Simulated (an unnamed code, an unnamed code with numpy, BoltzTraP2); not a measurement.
# Carriers in CdTe, part 2 of 2

How do electrons and holes move in CdTe? Find the band edges, their curvature and the transport coefficients against doping.

unnamed code; DFT LDA, scalar-relativistic, plane waves, PAW.

So far, gap on the ground-state mesh (eV): step 2 (a first look on a coarse mesh) 0.609; step 3 (k-mesh 8×8×8, smearing width 0.02 eV) 0.611; step 5 (k-mesh 8×8×8, smearing width 0.01 eV, other band count) 0.611.

The database entry behind the starting cell differs from later determinations by our own check (an axis about 1.1 % short against later determinations), so it need not match the best structure at ambient conditions.

**6. Boltzmann transport at constant relaxation time**

The bands are interpolated by star functions and summed on a fine mesh. With rigid bands and one relaxation time τ, the Seebeck coefficient is free of τ and the conductivities scale with it.

This step: DFT LDA, scalar-relativistic, plane waves, PAW (unnamed code with numpy post-processing).

This step gave:

```
hole density-of-states mass at 300 K     : 1.45 m_e, all valleys
electron density-of-states mass at 300 K : 0.0623 m_e, all valleys; rough where light
gap used                                 : 0.6112 eV
```

Rigid bands, constant relaxation time; rows that the mesh does not resolve are left out; x, y and z agree. Transport, by row:

| T (K) | doping (cm^-3, + holes) | mu - E_VBM (eV) | S x (uV/K) | sigma/tau x (1/(Ω m s)) | kappa_e/tau x (W/(m K s)) | S² sigma/tau x (W/(m K² s)) | R_H, B along z (cm³/C) | Lorenz number (1e-8 V²/K²) | conductivity mass (m_e) | minority/majority carriers | mean S with tau ~ 1/DOS (uV/K) |
| --- | --- | --- | --- | --- | --- | --- | --- | --- | --- | --- | --- |
| 300 | -1.00e21 | 1.855 | -37.7 | 8.49e19 | 6.18e14 | 1.20e11 | -0.00472 | 2.42 | 0.332 | 3.00e-33 | -7 |
| 300 | -3.00e20 | 1.612 | -16.2 | 2.82e19 | 2.18e14 | 7.41e9 | -0.0178 | 2.58 | 0.3 | 1.20e-28 | 15.6 |
| 300 | -1.00e20 | 1.282 | -16.8 | 1.45e19 | 1.06e14 | 4.09e9 | -0.0604 | 2.44 | 0.195 | 1.30e-22 | 5.8 |
| 300 | -3.00e19 | 1.008 | -24.8 | 6.77e18 | 4.90e13 | 4.15e9 | -0.208 | 2.41 | 0.125 | 1.70e-17 | -5 |
| 300 | 1.00e17 | 0.1572 | 758.1 | 5.29e15 | 2.91e10 | 3.04e9 | 78.9 | 1.83 | 0.533 | 9.20e-8 | 702.4 |
| 300 | 1.00e18 | 0.0975 | 559.8 | 5.29e16 | 2.91e11 | 1.66e10 | 7.88 | 1.83 | 0.533 | 9.20e-10 | 504.6 |
| 300 | 3.00e18 | 0.0688 | 465.4 | 1.59e17 | 8.74e11 | 3.44e10 | 2.62 | 1.83 | 0.532 | 1.00e-10 | 410.8 |
| 300 | 1.00e19 | 0.0363 | 362.7 | 5.32e17 | 2.92e12 | 6.99e10 | 0.777 | 1.83 | 0.53 | 8.60e-12 | 310 |
| 300 | 3.00e19 | 0.0043 | 270.5 | 1.61e18 | 8.84e12 | 1.18e11 | 0.252 | 1.83 | 0.525 | 8.30e-13 | 223.2 |
| 300 | 1.00e20 | -0.0389 | 173.2 | 5.48e18 | 3.07e13 | 1.65e11 | 0.071 | 1.87 | 0.514 | 4.70e-14 | 138.5 |
| 300 | 3.00e20 | -0.0997 | 95 | 1.64e19 | 1.03e14 | 1.48e11 | 0.0221 | 2.08 | 0.515 | 1.50e-15 | 68.2 |
| 300 | 1.00e21 | -0.2264 | 46.3 | 5.03e19 | 3.55e14 | 1.08e11 | 0.00599 | 2.35 | 0.561 | 3.30e-18 | 26.7 |
| 600 | -3.00e20 | 1.59 | -43.9 | 2.85e19 | 5.11e14 | 5.51e10 | -0.018 | 2.99 | 0.296 | 2.00e-14 | 26.9 |
| 600 | -1.00e20 | 1.273 | -34.1 | 1.43e19 | 2.10e14 | 1.66e10 | -0.0612 | 2.45 | 0.197 | 2.70e-11 | 9.1 |
| 600 | -3.00e19 | 0.9964 | -52.3 | 6.58e18 | 9.18e13 | 1.80e10 | -0.212 | 2.33 | 0.128 | 1.90e-8 | -10.1 |
| 600 | -1.00e19 | 0.8203 | -89.6 | 2.90e18 | 3.74e13 | 2.32e10 | -0.638 | 2.15 | 0.0974 | 1.70e-6 | -31.5 |
| 600 | -1.00e18 | 0.6134 | -237.1 | 3.61e17 | 4.11e12 | 2.03e10 | -6.37 | 1.9 | 0.0781 | 9.40e-4 | -182.3 |
| 600 | -1.00e17 | 0.4881 | -400.2 | 4.17e16 | 1.16e12 | 6.68e9 | -55.9 | 4.64 | - | 0.096 | -365.8 |
| 600 | 1.00e17 | 0.367 | 240.9 | 9.98e15 | 3.15e12 | 5.80e8 | -75.1 | 52.5 | - | 0.098 | -546.9 |
| 600 | 1.00e18 | 0.2531 | 629.5 | 5.39e16 | 1.13e12 | 2.14e10 | 6.38 | 3.5 | 0.523 | 0.0012 | -20.7 |
| 600 | 3.00e18 | 0.1961 | 545.8 | 1.60e17 | 1.88e12 | 4.78e10 | 2.27 | 1.96 | 0.527 | 1.30e-4 | 389.7 |
| 600 | 1.00e19 | 0.133 | 443.5 | 5.34e17 | 5.71e12 | 1.05e11 | 0.684 | 1.78 | 0.528 | 1.20e-5 | 387.7 |
| 600 | 3.00e19 | 0.0736 | 349.7 | 1.60e18 | 1.71e13 | 1.96e11 | 0.227 | 1.78 | 0.528 | 1.30e-6 | 304.1 |
| 600 | 1.00e20 | 0.0027 | 248.7 | 5.33e18 | 5.84e13 | 3.30e11 | 0.0667 | 1.82 | 0.528 | 9.50e-8 | 206.5 |
| 600 | 3.00e20 | -0.0781 | 162.5 | 1.58e19 | 1.84e14 | 4.17e11 | 0.0214 | 1.95 | 0.535 | 6.70e-9 | 123.5 |
| 600 | 1.00e21 | -0.2163 | 88.7 | 4.96e19 | 6.50e14 | 3.90e11 | 0.00584 | 2.19 | 0.568 | 1.40e-10 | 55.1 |
| 900 | -1.00e20 | 1.255 | -54.4 | 1.40e19 | 3.25e14 | 4.15e10 | -0.0624 | 2.58 | 0.201 | 2.40e-7 | 10.2 |
| 900 | -3.00e19 | 0.9764 | -79.8 | 6.29e18 | 1.28e14 | 4.01e10 | -0.217 | 2.26 | 0.134 | 2.90e-5 | -17.7 |
| 900 | -1.00e19 | 0.7933 | -129.3 | 2.68e18 | 5.00e13 | 4.48e10 | -0.654 | 2.07 | 0.105 | 9.20e-4 | -60.1 |
| 900 | -3.00e18 | 0.6524 | -203.9 | 9.34e17 | 1.95e13 | 3.88e10 | -2.13 | 2.31 | 0.0922 | 0.019 | -141.6 |
| 900 | -1.00e18 | 0.5629 | -254.2 | 3.85e17 | 1.67e13 | 2.49e10 | -5.26 | 4.82 | - | 0.15 | -217.3 |
| 900 | -1.00e17 | 0.4952 | -219.2 | 1.94e17 | 2.52e13 | 9.31e9 | -9.45 | 14.4 | - | 0.81 | -283.3 |
| 900 | 1.00e17 | 0.4787 | -181.5 | 1.68e17 | 2.84e13 | 5.54e9 | -10.2 | 18.8 | - | 0.81 | -300.1 |
| 900 | 1.00e18 | 0.4159 | 112.1 | 1.27e17 | 3.70e13 | 1.59e9 | -7.3 | 32.5 | - | 0.17 | -360.1 |
| 900 | 3.00e18 | 0.3425 | 443.4 | 1.85e17 | 2.73e13 | 3.64e10 | -0.0482 | 16.4 | 0.469 | 0.025 | -385 |
| 900 | 1.00e19 | 0.2503 | 478.2 | 5.27e17 | 1.70e13 | 1.20e11 | 0.56 | 3.6 | 0.536 | 0.0024 | -110.8 |
| 900 | 3.00e19 | 0.1632 | 398.9 | 1.55e18 | 2.81e13 | 2.47e11 | 0.21 | 2.01 | 0.544 | 2.60e-4 | 233.7 |
| 900 | 1.00e20 | 0.0629 | 298.7 | 5.15e18 | 8.60e13 | 4.60e11 | 0.0631 | 1.85 | 0.547 | 2.10e-5 | 240.6 |
| 900 | 3.00e20 | -0.0417 | 209.8 | 1.52e19 | 2.62e14 | 6.71e11 | 0.0205 | 1.91 | 0.554 | 1.90e-6 | 162.9 |
| 900 | 1.00e21 | -0.1981 | 125.4 | 4.85e19 | 9.10e14 | 7.63e11 | 0.00566 | 2.08 | 0.581 | 7.40e-8 | 82.5 |

Mean of the diagonal. Table of Seebeck coefficient by p-type doping:

| p-type doping (cm^-3) | 300 K (μV/K) | 600 K (μV/K) | 900 K (μV/K) |
| --- | --- | --- | --- |
| 1.0e17 | 758 | 241 | -182 |
| 1.0e18 | 560 | 630 | 112 |
| 3.0e18 | 465 | 546 | 443 |
| 1.0e19 | 363 | 444 | 478 |
| 3.0e19 | 270 | 350 | 399 |
| 1.0e20 | 173 | 249 | 299 |
| 3.0e20 | 95 | 162 | 210 |
| 1.0e21 | 46.3 | 88.7 | 125 |

Table of density of states by energy, zero at the valence-band maximum; read off at these points:

energy (eV), density of states (states/eV/cell) and a bar:
```
    -1.50       1.98 #############################
    -1.40       1.99 #############################
    -1.34       2.07 ##############################
    -1.30       2.03 #############################
    -1.20       1.92 ############################
    -1.10       1.92 ############################
    -1.00       1.98 #############################
    -0.90       1.88 ###########################
    -0.80       1.55 #######################
    -0.70       1.18 #################
    -0.60       1.03 ###############
    -0.50       0.85 ############
    -0.40       0.69 ##########
    -0.30       0.56 ########
    -0.20       0.41 ######
    -0.10       0.29 ####
     0.00       0.02 
     0.10       0.00 
     0.20       0.00 
     0.30       0.00 
     0.40       0.00 
     0.50       0.00 
     0.60       0.00 
     0.70       0.00 
     0.80       0.01 
     0.90       0.01 
     1.00       0.01 
     1.10       0.01 
     1.20       0.02 
     1.30       0.03 
     1.40       0.03 
     1.50       0.03 
     1.60       0.07 #
     1.70       0.14 ##
     1.80       0.26 ####
     1.90       0.41 ######
     2.00       0.48 #######
     2.10       0.52 ########
```

The hot, lightly doped rows show conduction by both carriers. Its onset is set by the gap, which a semilocal level does not get right.

Settings: bands on 18×18×18 points, 1247 star functions (5 a point), sums on 108×108×108; no shift of the gap.

The thermal density-of-states mass of electrons, 0.062 mₑ, differs from 0.050 mₑ from the curvature and the valley count: the sum on the mesh is rough for so light a band.

**7. BoltzTraP2**

BoltzTraP2 reads the same dense bands, as an independent check.

This step: DFT LDA, scalar-relativistic, plane waves, PAW; rigid bands, constant relaxation time (BoltzTraP2 26.3.1).

The run is started by

```bash
$ btp2 -vv -n 2 interpolate -m 10 -e -0.1 -E 0.1 boltztrap.boltztrap
$ btp2 -vv -n 2 integrate interpolation.bt2 200:900:200
```

Numbers of over 12 decimals in the logs are rounded to 6 here.

Log:

```text
[... loader messages cut ...]
INFO    │ successfully loaded a VASP calculation
INFO    │ Fermi energy: 0.291162
INFO    │ Number of independent second-order linear response tensors: 1
INFO    │ Nvalence (before BANDANA) = 36.0
INFO    │ BANDANA output
INFO    │ 15 0.107776 0.279928 True
INFO    │ 16 0.177044 0.279928 True
INFO    │ 17 0.193088 0.279928 True
INFO    │ 18 0.302390 0.433381 True
INFO    │ 19 0.373750 0.469660 True
INFO    │ Nvalence (after BANDANA chops off low and high lying bands) = 6.0
INFO    │ there are 195 irreducible k points in the input
INFO    │ 1950 irreducible k points have been requested
INFO    │ 48 unique rotations
INFO    │ 93600 total k points in the sphere
INFO    │ 2266 irreducible k points have been generated
INFO    │ the interpolation took 0.548 s
INFO    │ about to save the results to <dir>
INFO    │ saving the results took 0.108 s
INFO    │ successfully loaded a BT2 calculation
INFO    │ Fermi energy: 0.291162
INFO    │ sucessfully loaded interpolation.bt2
INFO    │ rebuilding the bands took 0.851 s
INFO    │ computing the DOS took 0.355 s
INFO    │ smoothing the DOS took 0.000592 s
INFO    │ Temperatures: [200. 400. 600. 800.]
INFO    │ Fermi level from DFT: 0.291162
INFO    │ Refined Fermi level: 0.291162
INFO    │ Intrinsic chemical potential for each T: [0.29116239 0.29116239 0.29116239 0.29710245]
INFO    │ Chemical potentials: [0.13111182 0.13142844 0.13174506 0.13206167 0.13237829 0.13269491
INFO    │  ...
INFO    │ computing the FD moments took 0.307 s
INFO    │ trace output file: interpolation.trace
INFO    │ conductivity/seebeck output file: interpolation.condtens
INFO    │ Hall coefficient output file: interpolation.halltens
INFO    │ JSON output file: interpolation.btj
```

Wall time 5.2 s (2 threads of AMD EPYC 9R45, shared host); peak memory 0.58 GiB.

Resolved: 1.6 or more steps of the interpolation mesh to the thermal or Fermi wavevector, and some 400 points in the thermal shell; interpolated between the rows of .condtens and .halltens to the stated doping; x, y and z agree. Transport, by row, the first 40 of 48 rows:

| T (K) | doping (cm^-3, + holes) | mu - E_VBM (eV) | S x (uV/K) | sigma/tau x (1/(Ω m s)) | kappa_e/tau x (W/(m K s)) | R_H xyz, B along z (cm³/C) | resolved by the mesh |
| --- | --- | --- | --- | --- | --- | --- | --- |
| 200 | -1.00e21 | 1.858 | -38 | 8.56e19 | 4.10e14 | -0.00454 | yes |
| 200 | -3.00e20 | 1.613 | 1.2 | 2.90e19 | 1.33e14 | -0.0182 | yes |
| 200 | -1.00e20 | 1.282 | 5.2 | 1.54e19 | 6.62e13 | -0.0579 | no |
| 200 | -3.00e19 | 1.012 | -10.7 | 8.04e18 | 2.79e13 | -0.179 | no |
| 200 | -1.00e19 | 0.8454 | -82.7 | 3.44e18 | 1.03e13 | -0.541 | no |
| 200 | -1.00e18 | 0.6631 | -70.6 | 4.58e17 | 1.62e12 | -5.79 | no |
| 200 | 1.00e18 | 0.0537 | 509.5 | 4.97e16 | 2.01e11 | 7.95 | yes |
| 200 | 1.00e19 | 0.0117 | 314.5 | 5.05e17 | 2.02e12 | 0.812 | yes |
| 200 | 3.00e19 | -0.012 | 225.6 | 1.56e18 | 6.09e12 | 0.28 | yes |
| 200 | 1.00e20 | -0.0474 | 132.1 | 5.50e18 | 2.19e13 | 0.082 | no |
| 200 | 3.00e20 | -0.1034 | 68.9 | 1.66e19 | 7.28e13 | 0.0199 | no |
| 200 | 1.00e21 | -0.2283 | 33.9 | 4.92e19 | 2.45e14 | 0.00535 | yes |
| 400 | -1.00e21 | 1.852 | -48.9 | 8.48e19 | 8.11e14 | -0.00467 | yes |
| 400 | -3.00e20 | 1.606 | -23 | 2.83e19 | 3.04e14 | -0.0179 | yes |
| 400 | -1.00e20 | 1.279 | -19.1 | 1.45e19 | 1.37e14 | -0.0606 | yes |
| 400 | -3.00e19 | 1.007 | -38.4 | 6.92e18 | 6.13e13 | -0.203 | no |
| 400 | -1.00e19 | 0.8331 | -69.9 | 2.97e18 | 2.62e13 | -0.631 | no |
| 400 | -1.00e18 | 0.6454 | -182.1 | 3.92e17 | 3.15e12 | -6.27 | no |
| 400 | 1.00e18 | 0.1464 | 593.6 | 5.34e16 | 3.79e11 | 7.44 | yes |
| 400 | 1.00e19 | 0.0655 | 395.8 | 5.35e17 | 3.81e12 | 0.741 | yes |
| 400 | 3.00e19 | 0.0245 | 302.4 | 1.61e18 | 1.16e13 | 0.245 | yes |
| 400 | 1.00e20 | -0.0277 | 203 | 5.43e18 | 4.01e13 | 0.0706 | yes |
| 400 | 3.00e20 | -0.0944 | 121.3 | 1.62e19 | 1.30e14 | 0.0216 | yes |
| 400 | 1.00e21 | -0.2239 | 61.7 | 4.98e19 | 4.61e14 | 0.00582 | yes |
| 600 | -1.00e21 | 1.843 | -66.4 | 8.38e19 | 1.19e15 | -0.00468 | yes |
| 600 | -3.00e20 | 1.59 | -42.9 | 2.85e19 | 5.12e14 | -0.018 | yes |
| 600 | -1.00e20 | 1.272 | -33.1 | 1.42e19 | 2.09e14 | -0.0615 | yes |
| 600 | -3.00e19 | 0.9976 | -55 | 6.62e18 | 9.10e13 | -0.21 | no |
| 600 | -1.00e19 | 0.8208 | -90.8 | 2.86e18 | 3.72e13 | -0.643 | no |
| 600 | -1.00e18 | 0.6142 | -236 | 3.62e17 | 4.11e12 | -6.34 | no |
| 600 | 1.00e18 | 0.2531 | 629.5 | 5.38e16 | 1.13e12 | 6.42 | yes |
| 600 | 1.00e19 | 0.1329 | 443.7 | 5.33e17 | 5.71e12 | 0.689 | yes |
| 600 | 3.00e19 | 0.0736 | 349.9 | 1.60e18 | 1.71e13 | 0.228 | yes |
| 600 | 1.00e20 | 0.0027 | 248.9 | 5.32e18 | 5.83e13 | 0.067 | yes |
| 600 | 3.00e20 | -0.0781 | 162.6 | 1.58e19 | 1.84e14 | 0.0213 | yes |
| 600 | 1.00e21 | -0.2163 | 89 | 4.95e19 | 6.50e14 | 0.00581 | yes |
| 800 | -1.00e21 | 1.832 | -81.2 | 8.26e19 | 1.56e15 | -0.00468 | yes |
| 800 | -3.00e20 | 1.569 | -63.2 | 2.88e19 | 7.40e14 | -0.0182 | yes |
| 800 | -1.00e20 | 1.262 | -46.4 | 1.41e19 | 2.85e14 | -0.0622 | yes |
| 800 | -3.00e19 | 0.9849 | -72.2 | 6.41e18 | 1.16e14 | -0.214 | no |

Where its mesh resolves the carriers it lies within 2 µV/K of the own sums, in the mean over directions.

**8. Transport again, with the gap or the interpolation changed**

A gap that is too small overstates the minority carriers when hot, so the conduction bands are shifted up rigidly.

This step: DFT LDA, scalar-relativistic, plane waves, PAW (unnamed code with numpy post-processing).

This step gave:

```
gap used : 1.5 eV
```

Mean of the diagonal. The Seebeck coefficient by n-type doping:

| n-type doping (cm^-3) | 300 K (μV/K) | 600 K (μV/K) | 900 K (μV/K) |
| --- | --- | --- | --- |
| 1.0e17 | - | -429 | -489 |
| 1.0e18 | - | -237 | -295 |
| 3.0e18 | - | - | -209 |
| 1.0e19 | - | -89.6 | -130 |
| 3.0e19 | -24.8 | -52.3 | -79.8 |
| 1.0e20 | -16.8 | -34.1 | -54.4 |
| 3.0e20 | -16.2 | -43.9 | - |
| 1.0e21 | -37.7 | - | - |

Mean of the diagonal. Table of Seebeck coefficient by p-type doping:

| p-type doping (cm^-3) | 300 K (μV/K) | 600 K (μV/K) | 900 K (μV/K) |
| --- | --- | --- | --- |
| 1.0e17 | 758 | 840 | 888 |
| 1.0e18 | 560 | 642 | 693 |
| 3.0e18 | 465 | 547 | 598 |
| 1.0e19 | 363 | 444 | 495 |
| 3.0e19 | 270 | 350 | 401 |
| 1.0e20 | 173 | 249 | 299 |
| 3.0e20 | 95 | 162 | 210 |
| 1.0e21 | 46.3 | 88.7 | 125 |

Settings: bands on 18×18×18 points, 1247 star functions (5 a point), sums on 108×108×108; conduction bands shifted by 0.89 eV, to a gap of 1.50 eV (a typed value near the measured gaps).

For p-type 1e18 cm⁻³ at 900 K the Seebeck coefficient goes from 112 to 693 µV/K.

**9. Results**

| Quantity | Value |
| --- | --- |
| gap | 0.611 eV, direct |
| valence-band maximum | Γ |
| conduction-band minimum | Γ |
| electron masses (mₑ) | 0.0501, 0.0501, 0.0501 |
| hole masses along [100], from the top branch down (mₑ) | 0.48, 0.48, 0.0507 |
| hole masses along [111], from the top branch down (mₑ) | 1.04, 1.04, 0.0456 |
| Seebeck coefficient at 300 K, p-type 1e19 cm⁻³ (x, y, z) | 363, 363, 363 µV/K |

What this shows: CdTe has a direct gap of 0.61 eV at this level, from Γ to Γ, with conductivity masses of 0.050 mₑ (from the curvature) for electrons and 0.53 mₑ (thermal average) for holes. The conduction valley is nearly isotropic. It turns non-parabolic quickly (1.6 per eV), so the mass rises with filling. The valence top is 3-fold degenerate, so holes have several branches whose masses depend on direction. Spin–orbit coupling, left out here, would split a branch off, which lowers the hole density of states and the p-type Seebeck coefficient. At 1e20 cm⁻³ and 300 K the power factor over τ is larger for holes, by a factor of 40; equal relaxation times are assumed, which favours heavy bands. At low doping and high temperature, carriers excited across this gap cut the Seebeck coefficient and raise the Lorenz number. BoltzTraP2 and the finer own interpolation differ by 0 µV/K in the median over 8 shared points, 1 at most. In a two-band k·p picture mₑ/m* = 1 + E_P/E_g, which gives a Kane energy of 12 eV: the mass scales with the gap, so a level that opens the gap makes the electrons heavier. Between 1e17 and 1e18 cm⁻³ the Seebeck coefficient of holes falls by 198 µV/K, the (k/e) ln 10 = 198 µV/K a decade of a non-degenerate gas. The Lorenz number goes from 1.83 there (1.86 for one parabolic band at constant τ) to 2.35 at 1e21 cm⁻³, near the degenerate limit of 2.44, in 1e-8 V²/K². Semilocal functionals usually give gaps that are too small, and light masses that are too light along with them. Spin–orbit coupling is left out, which can shift and split bands of the heavier elements.

[Launcher and loader lines and one remark on files are left out of these logs.]

[Logs are printed without paths, hosts, clocks, repeated set-up lines and the standing remarks that a program may print on its own settings, such as how far it seeks lower states.]

[Hosts, paths, dates, database ids (printed as entryN), source tags and the programs' standing remarks are cut or masked in the printed files.]
